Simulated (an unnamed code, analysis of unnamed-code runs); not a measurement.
**A hop of F in SrClF (P4/nmm), charge +1**

Wanted: path and barrier of a jump of F in SrClF (P4/nmm) at charge +1. The case: V_F hop (2.9 Å), in a cell of 48 host atoms with 1 F taken out.

Method: plane-wave PAW DFT, PBEsol; nudged elastic band between two relaxed defect structures at fixed charge in a uniform background, in the unnamed code.

### Step 1. Starting point

The cell holds 47 atoms: 16 Sr, 16 Cl and 15 F. Cell: a = 8.170 Å, b = 8.170 Å, c = 13.826 Å, α = 90.0°, β = 90.0°, γ = 90.0°. It derives from SrClF (space group P4/nmm). Nearest the centre at fractional (0.625, 0.375, 0.500): F35 at 1.44 Å, Sr44 at 2.01 Å, Sr25 at 2.01 Å, Cl39 at 2.86 Å, Cl34 at 2.86 Å, F11 at 3.23 Å, F24 at 3.23 Å, F47 at 3.23 Å. The cell carries charge +1.

The cell's shortest repeat is 8.2 Å.

### Step 2. Relaxation of the start point, charge +1

A barrier is counted from a minimum, so both ends are relaxed first. Small random displacements break the symmetry of the ideal sites, so that the defect can distort if it gains by it. The charge of +1 is set by the electron count, and a uniform background keeps the cell neutral.

qp1.start/input.yaml

```yaml
crystal:
  lattice:
    - [8.17044219, 0.0, 0.0]
    - [0.0, 8.17044219, 0.0]
    - [0.0, 0.0, 13.82639926]
  atoms:
    - { symbol: Sr, position: [0.0, 0.25, 0.39934214] }
    - { symbol: Sr, position: [0.25, 0.0, 0.10065786] }
    - { symbol: Cl, position: [0.25, 0.0, 0.32181136] }
    - { symbol: Cl, position: [0.0, 0.25, 0.17818864] }
    - { symbol: F, position: [0.25, 0.25, 0.0] }
    - { symbol: F, position: [0.0, 0.0, 0.0] }
    - { symbol: Sr, position: [0.0, 0.25, 0.89934214] }
    - { symbol: Sr, position: [0.25, 0.0, 0.60065786] }
    - { symbol: Cl, position: [0.25, 0.0, 0.82181136] }
    - { symbol: Cl, position: [0.0, 0.25, 0.67818864] }
    - { symbol: F, position: [0.25, 0.25, 0.5] }
    - { symbol: F, position: [0.0, 0.0, 0.5] }
    - { symbol: Sr, position: [0.0, 0.75, 0.39934214] }
    - { symbol: Sr, position: [0.25, 0.5, 0.10065786] }
    - { symbol: Cl, position: [0.25, 0.5, 0.32181136] }
    - { symbol: Cl, position: [0.0, 0.75, 0.17818864] }
    - { symbol: F, position: [0.25, 0.75, 0.0] }
    - { symbol: F, position: [0.0, 0.5, 0.0] }
    - { symbol: Sr, position: [0.0, 0.75, 0.89934214] }
    - { symbol: Sr, position: [0.25, 0.5, 0.60065786] }
    - { symbol: Cl, position: [0.25, 0.5, 0.82181136] }
    - { symbol: Cl, position: [0.0, 0.75, 0.67818864] }
    - { symbol: F, position: [0.25, 0.75, 0.5] }
    - { symbol: F, position: [0.0, 0.5, 0.5] }
    - { symbol: Sr, position: [0.5, 0.25, 0.39934214] }
    - { symbol: Sr, position: [0.75, 0.0, 0.10065786] }
    - { symbol: Cl, position: [0.75, 0.0, 0.32181136] }
    - { symbol: Cl, position: [0.5, 0.25, 0.17818864] }
    - { symbol: F, position: [0.75, 0.25, 0.0] }
    - { symbol: F, position: [0.5, 0.0, 0.0] }
    - { symbol: Sr, position: [0.5, 0.25, 0.89934214] }
    - { symbol: Sr, position: [0.75, 0.0, 0.60065786] }
    - { symbol: Cl, position: [0.75, 0.0, 0.82181136] }
    - { symbol: Cl, position: [0.5, 0.25, 0.67818864] }
    - { symbol: F, position: [0.75, 0.25, 0.5] }
    - { symbol: F, position: [0.5, 0.0, 0.5] }
    - { symbol: Sr, position: [0.5, 0.75, 0.39934214] }
    - { symbol: Sr, position: [0.75, 0.5, 0.10065786] }
    - { symbol: Cl, position: [0.75, 0.5, 0.32181136] }
    - { symbol: Cl, position: [0.5, 0.75, 0.17818864] }
    - { symbol: F, position: [0.75, 0.75, 0.0] }
    - { symbol: F, position: [0.5, 0.5, 0.0] }
    - { symbol: Sr, position: [0.5, 0.75, 0.89934214] }
    - { symbol: Sr, position: [0.75, 0.5, 0.60065786] }
    - { symbol: Cl, position: [0.75, 0.5, 0.82181136] }
    - { symbol: Cl, position: [0.5, 0.75, 0.67818864] }
    - { symbol: F, position: [0.75, 0.75, 0.5] }
total_charge: 1
basis:
  ecutwfc: 420
  xc_grid: 2
hamiltonian:
  xc: pbesol
kpoints:
  mp_grid: { grid: [1, 1, 1] }
scf:
  occupations: { method: fixed }
  max_iter: 100
output:
  forces: true
relax:
  f_tol: 0.02
  max_steps: 70
  random_displacement: { amplitude: 0.03, seed: 9550 }
```

On the command line:

```sh
> dft run input.yaml --threads 4 --pin off --max-ram 7536MiB --backend cpu --events-out ev --progress --plain --runs-dir out
```

Numbers of over 12 decimals in the logs are rounded to 6 here.

The program printed:

```text
[... repeated set-up lines and file paths are left out, and long positions are rounded to six places ...]
The last accepted step is kept in <dir> (removed where the run ends without a failure and the disk answers)
Engine: dft, x86_64-unknown-linux-gnu
Pseudopotentials: kind: paw
Pseudopotential: Sr, paw, valence charge 10, recommended cutoff 420 eV (normal), Sr.paw
Pseudopotential: Cl, paw, valence charge 7, recommended cutoff 420 eV (normal), Cl.paw
Pseudopotential: F, paw, valence charge 7, recommended cutoff 420 eV (normal), F.paw
Functional definition: PBEsol
  exchange = pbesol_x
  correlation = pbesol_c
Crystal: 47 atoms, lattice volume = 922.997 Å³
Basis set: ecut = 420 eV, 18095 PW (Γ), exchange–correlation on 120×120×192 points (8 copies of the dense FFT grid, shifted against one another)
Bands: 235, of which v1, the nominal top of the filled ones, is band 188 counted from 1 (187 counted from 0)
Symmetry: 1 space group operations
k-points: 1
Non-local potential: Sr, projectors of the file, l = 0: 3, l = 1: 2, l = 2: 2
Non-local potential: Cl, projectors of the file, l = 0: 2, l = 1: 2, l = 2: 2
Non-local potential: F, projectors of the file, l = 0: 2, l = 1: 2, l = 2: 1
PAW form: soft (Blöchl's): semilocal exchange-correlation on the pseudo side does not see the compensation charge
PAW frozen core: Sr, regenerated for the run's functional, and the local potential with it (the file was generated under x = pbe(κ = 0.804, μ = 0.219515), c = pbe(β = 0.066725))
PAW frozen core: Cl, regenerated for the run's functional, and the local potential with it (the file was generated under x = pbe(κ = 0.804, μ = 0.219515), c = pbe(β = 0.066725))
PAW frozen core: F, regenerated for the run's functional, and the local potential with it (the file was generated under x = pbe(κ = 0.804, μ = 0.219515), c = pbe(β = 0.066725))
PAW one-centre angular grid: Sr, 110 points (default); XC on 64 Gauss nodes
PAW one-centre angular grid: Cl, 110 points (default); XC on 64 Gauss nodes
PAW one-centre angular grid: F, 110 points (default); XC on 64 Gauss nodes
Initial density: superposition of atomic densities (neutral atoms scaled as one to the charged cell's electrons: chi_scale 0, normalization atom), corrected by the library's trained network
Initial wavefunctions: pseudopotential atomic-orbital guess
Functional: x = pbesol(κ = 0.804, μ = 0.123457), c = pbesol(β = 0.046)
SCF iter   1: F=—  HF=-84971.940004 eV  |F-HF|=—  |Δ(HF+E_count)|=         —  Δρ=4.79e-3  dr2=6.93e-1  ethr=1.77e-3  ⟨swp⟩=7.0  Hψ=1129  notcnv=0  defer=45
preconditioner: auto → Resta (q_TF=auto, 2.349 Å⁻¹)  ε∞=3.0  [insulator: Δε(μ)=3.793 eV  Ē_g=15.953 eV  n_scr=182 (ndim 8)  ℏωp=22.7 eV  f_vac=0.001  ε∞_Penn≈3.0]
SCF iter   2: F=—  HF=-84971.783895 eV  |F-HF|=—  |Δ(HF+E_count)|=   1.56e-1  Δρ=2.23e-3  dr2=1.97e-1  ethr=1.84e-4  ⟨swp⟩=6.0  Hψ=353  notcnv=0  defer=45
SCF iter   3: F=—  HF=-84971.745178 eV  |F-HF|=—  |Δ(HF+E_count)|=   3.87e-2  Δρ=1.82e-3  dr2=2.82e-2  ethr=5.24e-5  ⟨swp⟩=6.0  Hψ=357  notcnv=0  defer=45
SCF iter   4: F=—  HF=-84971.746278 eV  |F-HF|=—  |Δ(HF+E_count)|=   1.10e-3  Δρ=8.78e-4  dr2=5.90e-3  ethr=7.50e-6  ⟨swp⟩=5.0  Hψ=429  notcnv=0  defer=45
SCF iter   5: F=—  HF=-84971.749260 eV  |F-HF|=—  |Δ(HF+E_count)|=   2.98e-3  Δρ=1.57e-4  dr2=2.91e-4  ethr=1.57e-6  ⟨swp⟩=3.0  Hψ=367  notcnv=0  defer=45
SCF iter   6: F=—  HF=-84971.749701 eV  |F-HF|=—  |Δ(HF+E_count)|=   4.40e-4  Δρ=5.17e-5  dr2=3.27e-5  ethr=7.74e-8  ⟨swp⟩=3.0  Hψ=383  notcnv=0  defer=45
SCF iter   7: F=-84971.749738 eV  HF=-84971.749742 eV  |F-HF|=4.59e-6  |Δ(HF+E_count)|=   4.17e-5  Δρ=4.11e-5  dr2=9.55e-6  ethr=2.66e-9  ⟨swp⟩=5.0  Hψ=874  notcnv=0
SCF 1 converged in 7 iterations: F = -84971.749738 eV  dr2 = 9.55e-6
  greatest PAW one-centre occupation: 0.987 electrons in one spin orbital (limit 2), on the Sr atom at site 12 (counted from 0), in its partial waves of l = 0
relax step   1: F+E_penalty+E_count = -84971.74973779 eV  Δ(F+E_penalty+E_count) = +0.000e0 eV  max|allowed force component| = 1.133e0 eV/Å  Δτ_max = 0.0000 Å  (7 SCF iters, dr2 threshold 1.00e-5 eV, accepted)
[... the SCF cycles and remarks between the steps are left out from here to the last step ...]
relax step   2: F+E_penalty+E_count = -84972.56471228 eV  Δ(F+E_penalty+E_count) = -8.150e-1 eV  max|allowed force component| = 2.968e-1 eV/Å  Δτ_max = 0.1949 Å  (6 SCF iters, dr2 threshold 8.03e-5 eV, accepted)
relax step   3: F+E_penalty+E_count = -84972.67343531 eV  Δ(F+E_penalty+E_count) = -1.087e-1 eV  max|allowed force component| = 6.772e-2 eV/Å  Δτ_max = 0.0828 Å  (6 SCF iters, dr2 threshold 5.50e-6 eV, accepted)
SCF iter   1: F=—  HF=-84972.687719 eV  |F-HF|=—  |Δ(HF+E_count)|=         —  Δρ=1.55e-3  dr2=1.84e-2  ethr=4.58e-5  ⟨swp⟩=6.0  Hψ=536  notcnv=0  defer=45
SCF iter   2: F=—  HF=-84972.682606 eV  |F-HF|=—  |Δ(HF+E_count)|=   5.11e-3  Δρ=7.10e-4  dr2=3.99e-3  ethr=4.90e-6  ⟨swp⟩=2.0  Hψ=346  notcnv=0  defer=45
SCF iter   3: F=—  HF=-84972.681408 eV  |F-HF|=—  |Δ(HF+E_count)|=   1.20e-3  Δρ=1.46e-4  dr2=1.36e-4  ethr=1.06e-6  ⟨swp⟩=2.0  Hψ=365  notcnv=0  defer=45
SCF iter   4: F=—  HF=-84972.681451 eV  |F-HF|=—  |Δ(HF+E_count)|=   4.27e-5  Δρ=9.33e-5  dr2=5.14e-5  ethr=3.61e-8  ⟨swp⟩=2.0  Hψ=364  notcnv=0  defer=45
SCF iter   5: F=—  HF=-84972.683284 eV  |F-HF|=—  |Δ(HF+E_count)|=   1.83e-3  Δρ=2.04e-5  dr2=3.24e-6  ethr=1.37e-8  ⟨swp⟩=2.0  Hψ=364  notcnv=0  defer=45
SCF iter   6: F=—  HF=-84972.683285 eV  |F-HF|=—  |Δ(HF+E_count)|=   2.76e-7  Δρ=6.69e-6  dr2=3.44e-7  ethr=8.61e-10  ⟨swp⟩=2.0  Hψ=364  notcnv=0  defer=45
SCF iter   7: F=-84972.683285 eV  HF=-84972.683285 eV  |F-HF|=3.81e-9  |Δ(HF+E_count)|=   3.21e-7  Δρ=1.79e-6  dr2=2.45e-8  ethr=2.66e-11  ⟨swp⟩=4.0  Hψ=772  notcnv=0
SCF 4 converged in 7 iterations: F = -84972.683285 eV  dr2 = 2.45e-8
relax step   4: F+E_penalty+E_count = -84972.68328510 eV  Δ(F+E_penalty+E_count) = -9.850e-3 eV  max|allowed force component| = 1.108e-2 eV/Å  Δτ_max = 0.0244 Å  (7 SCF iters, accepted)
SCF converged after 7 iterations
Free energy (F): -84972.683285 eV
Harris-Foulkes:  -84972.683285 eV  (|F-HF|=3.81e-9)
Internal energy: -84972.683285 eV  (E = F + TS)
E sigma→0 (E₀):  -84972.683285 eV
Fermi energy:    4.705411 eV
--- Per-component energies (eV) ---
  E_band       = -1877.970321
  E_kinetic    = 9607.976600
  E_local      = -23801.820107  (includes V_loc(G=0)·N_el)
  E_nonlocal   = 4821.617472
  E_hartree    = 7588.566854
  E_xc         = -5638.934513
  E_vxc        = -6070.915013  (∫ρ·V_xc dr)
  E_paw        = -55486.356284  (= ΣΔE_a)
  E_vpaw       = -1611.993021  (= ΣTr[D̂ρ^β])
  E_aug_tail   = 0.032100  (compensation charges beyond the density's cutoff)
  E_ewald      = -22067.806521
  E_core_change = 4.041112  (= ΣΔE_core)
  E_smearing   = -0.000000  (= −TS)
  E_closure    = -0.000000  (closes the sum)
  E_deformation_potential = 14.614470  (in the stress; not in F)
  Σ components = -84972.683285   (vs F -84972.683285, Δ=0.00e0)
--- Forces (eV/Å), atoms counted from 1 ---
  atom   1  Sr     0.00008539     0.00041672     0.00486284
  atom   2  Sr    -0.00626398     0.00012696    -0.00090633
  [... 8 atoms left out ...]
  atom  11  F      0.00234619     0.00127863     0.00119150
  [... 12 atoms left out ...]
  atom  24  F     -0.00050331    -0.00028701     0.00556724
  atom  25  Sr     0.00049491     0.01070098    -0.00089817
  [... 8 atoms left out ...]
  atom  34  Cl    -0.00049937     0.00046441    -0.00296633
  atom  35  F     -0.00262764     0.00239661     0.00106769
  atom  36  F      0.00008683    -0.00104012    -0.00213339
  atom  37  Sr    -0.00012465    -0.01108171    -0.00016940
  [... 1 atom left out ...]
  atom  39  Cl     0.00047162    -0.00066142     0.00363733
  [... 4 atoms left out ...]
  atom  44  Sr    -0.01035313    -0.00113462    -0.00157249
  [... 2 atoms left out ...]
  atom  47  F     -0.00290577    -0.00104000     0.00062058
  max |Σ_I F_I| component: 8.60e-6 eV/Å
--- Relaxed structure (4 steps of the walk, 4 accepted, 0 SCFs on fresh bases) ---
  F+E_penalty+E_count = -84972.68328510 eV   max|allowed force component| = 1.108e-2 eV/Å
  atoms:
    - { symbol: Sr, position: [-0.000420, 0.253117, 0.400576] }
    - { symbol: Sr, position: [0.249428, 0.000503, 0.099476] }
    [... 8 atoms left out ...]
    - { symbol: F, position: [0.258829, 0.259824, 0.499747] }
    [... 12 atoms left out ...]
    - { symbol: F, position: [-0.000383, 0.500544, 0.501404] }
    - { symbol: Sr, position: [0.499594, 0.235708, 0.389278] }
    [... 8 atoms left out ...]
    - { symbol: Cl, position: [0.499638, 0.267284, 0.670850] }
    - { symbol: F, position: [0.740374, 0.259802, 0.499737] }
    - { symbol: F, position: [0.499589, 0.000579, 0.498060] }
    - { symbol: Sr, position: [0.499594, 0.765422, 0.389272] }
    [... 1 atom left out ...]
    - { symbol: Cl, position: [0.732806, 0.500584, 0.328635] }
    [... 4 atoms left out ...]
    - { symbol: Sr, position: [0.764473, 0.500564, 0.610263] }
    [... 2 atoms left out ...]
    - { symbol: F, position: [0.740364, 0.741274, 0.499752] }
```

Run time: 9 s. Hardware: 4 threads of Intel Xeon 6975P-C (Granite Rapids), shared host; peak memory 0.96 GiB.

Step by step:

```tsv
step	energy less that of the first step (eV)	largest force component (eV/Å)
1	0.0000	1.1334
2	-0.8150	0.2968
3	-0.9237	0.0677
4	-0.9335	0.0111
```

The atoms that moved most (Å, from the sites as typed, ahead of the random displacement, the mean shift of all atoms taken out):

```tsv
atom	dx	dy	dz	length
Sr37	0.000	0.122	-0.136	0.182
Sr44	0.121	0.000	0.136	0.182
Sr25	0.000	-0.121	-0.136	0.182
Sr20	-0.121	0.000	0.136	0.182
Cl46	0.000	-0.137	-0.099	0.169
Cl15	0.137	0.000	0.098	0.169
Cl34	0.000	0.137	-0.098	0.168
Cl39	-0.137	0.000	0.098	0.168
```

Neighbours of F35 at the end:

```tsv
atom	distance (Å)
Sr25	2.498
Sr44	2.499
Sr1	2.523
Sr32	2.524
F24	2.891
F36	2.891
F12	2.995
Cl34	3.077
Cl39	3.077
```

This step gave:

- free energy: -84972.6833 eV
- largest move from the ideal geometry of this structure, a common shift of the far atoms taken out: 0.1856 Å

The relaxation gained 0.934 eV and ended with a largest force component of 0.011 eV/Å.

### Step 3. Relaxation of the end point, charge +1

The end point is relaxed in the same cell and settings, so that the two energies compare.

qp1.end/input.yaml

```yaml
crystal:
  lattice:
    - [8.17044219, 0.0, 0.0]
    - [0.0, 8.17044219, 0.0]
    - [0.0, 0.0, 13.82639926]
  atoms:
    - { symbol: Sr, position: [0.0, 0.25, 0.39934214] }
    - { symbol: Sr, position: [0.25, 0.0, 0.10065786] }
[... 8 atom lines left out ...]
    - { symbol: F, position: [0.25, 0.25, 0.5] }
[... 8 atom lines left out ...]
    - { symbol: Sr, position: [0.25, 0.5, 0.60065786] }
[... 3 atom lines left out ...]
    - { symbol: F, position: [0.0, 0.5, 0.5] }
    - { symbol: Sr, position: [0.5, 0.25, 0.39934214] }
[... 8 atom lines left out ...]
    - { symbol: Cl, position: [0.5, 0.25, 0.67818864] }
    - { symbol: F, position: [0.5, 0.5, 0.5] }
    - { symbol: F, position: [0.5, 0.0, 0.5] }
    - { symbol: Sr, position: [0.5, 0.75, 0.39934214] }
[... 1 atom line left out ...]
    - { symbol: Cl, position: [0.75, 0.5, 0.32181136] }
[... 4 atom lines left out ...]
    - { symbol: Sr, position: [0.75, 0.5, 0.60065786] }
[... 2 atom lines left out ...]
    - { symbol: F, position: [0.75, 0.75, 0.5] }
total_charge: 1
basis:
  ecutwfc: 420
  xc_grid: 2
hamiltonian:
  xc: pbesol
kpoints:
  mp_grid: { grid: [1, 1, 1] }
scf:
  occupations: { method: fixed }
  max_iter: 100
output:
  forces: true
relax:
  f_tol: 0.02
  max_steps: 70
  random_displacement: { amplitude: 0.03, seed: 9550 }
```

The program printed:

```text
[...]
Crystal: 47 atoms, lattice volume = 922.997 Å³
Basis set: ecut = 420 eV, 18095 PW (Γ), exchange–correlation on 120×120×192 points (8 copies of the dense FFT grid, shifted against one another)
Bands: 235, of which v1, the nominal top of the filled ones, is band 188 counted from 1 (187 counted from 0)
Symmetry: 1 space group operations
k-points: 1
[...]
SCF iter   1: F=—  HF=-84971.947331 eV  |F-HF|=—  |Δ(HF+E_count)|=         —  Δρ=4.77e-3  dr2=6.81e-1  ethr=1.77e-3  ⟨swp⟩=7.0  Hψ=1129  notcnv=0  defer=45
[...]
SCF iter   7: F=-84971.761101 eV  HF=-84971.761106 eV  |F-HF|=5.09e-6  |Δ(HF+E_count)|=   4.40e-5  Δρ=4.19e-5  dr2=9.85e-6  ethr=2.66e-9  ⟨swp⟩=5.0  Hψ=874  notcnv=0
SCF 1 converged in 7 iterations: F = -84971.761101 eV  dr2 = 9.85e-6
[...]
atom  47  F      0.00052736    -0.00061997     0.00370032
  max |Σ_I F_I| component: 1.59e-5 eV/Å
--- Relaxed structure (5 steps of the walk, 5 accepted, 0 SCFs on fresh bases) ---
  F+E_penalty+E_count = -84972.68314295 eV   max|allowed force component| = 9.488e-3 eV/Å
  atoms:
    - { symbol: Sr, position: [0.014463, 0.250586, 0.389224] }
    - { symbol: Sr, position: [0.249661, 0.000306, 0.099397] }
    [... 8 atoms left out ...]
    - { symbol: F, position: [0.249607, 0.250586, 0.498005] }
    [... 12 atoms left out ...]
    - { symbol: F, position: [-0.009341, 0.491714, 0.499725] }
    - { symbol: Sr, position: [0.484811, 0.250609, 0.389343] }
    [... 8 atoms left out ...]
    - { symbol: Cl, position: [0.516561, 0.250548, 0.670594] }
    - { symbol: F, position: [0.508455, 0.491717, 0.499795] }
    - { symbol: F, position: [0.508569, 0.009436, 0.499777] }
    - { symbol: Sr, position: [0.502242, 0.750596, 0.400610] }
    [... 1 atom left out ...]
    - { symbol: Cl, position: [0.749543, 0.483719, 0.328881] }
    [... 4 atoms left out ...]
    - { symbol: Sr, position: [0.749603, 0.515401, 0.610287] }
    [... 2 atoms left out ...]
    - { symbol: F, position: [0.749577, 0.750570, 0.501551] }
[key lines of the parts left out:]
SCF converged after 3 iterations
Free energy (F): -84972.683143 eV
Fermi energy:    4.705385 eV
```

It took 11 s on 4 threads; peak memory 0.96 GiB.

Relaxation path:

```tsv
step	energy less that of the first step (eV)	largest force component (eV/Å)
1	0.0000	1.1603
2	-0.8094	0.3374
3	-0.9117	0.1196
4	-0.9220	0.0095
5	-0.9220	0.0095
```

The atoms that moved most (Å, from the sites as typed, ahead of the random displacement, the mean shift of all atoms taken out):

```tsv
atom	dx	dy	dz	length
Sr32	0.000	-0.121	0.137	0.183
Sr1	0.121	0.000	-0.137	0.183
Sr44	0.000	0.121	0.136	0.183
Sr25	-0.121	0.001	-0.135	0.181
Cl10	-0.138	0.000	-0.103	0.172
Cl34	0.138	0.000	-0.102	0.172
Cl27	0.000	0.138	0.101	0.171
Cl39	-0.001	-0.137	0.101	0.170
```

Neighbours of F35 at the end:

```tsv
atom	distance (Å)
Sr25	2.500
Sr44	2.501
Sr20	2.521
Sr37	2.521
F47	2.890
F11	2.890
F23	2.991
Cl34	3.076
Cl39	3.077
```

This step gave:

| Quantity | Value |
| --- | --- |
| free energy | -84972.6831 eV |
| largest move from the ideal geometry of this structure, a common shift of the far atoms taken out | 0.1857 Å |

The relaxation gained 0.922 eV and ended with a largest force component of 0.0095 eV/Å. The end lies within 1 meV of the start.

[end of part 1 of 4]

[Logs are printed without paths, hosts, clocks, repeated set-up lines and the standing remarks that a program may print on its own settings, such as how far it seeks lower states.]

[Hosts, paths, dates, database ids (printed as entryN), source tags and the programs' standing remarks are cut or masked in the printed files.]
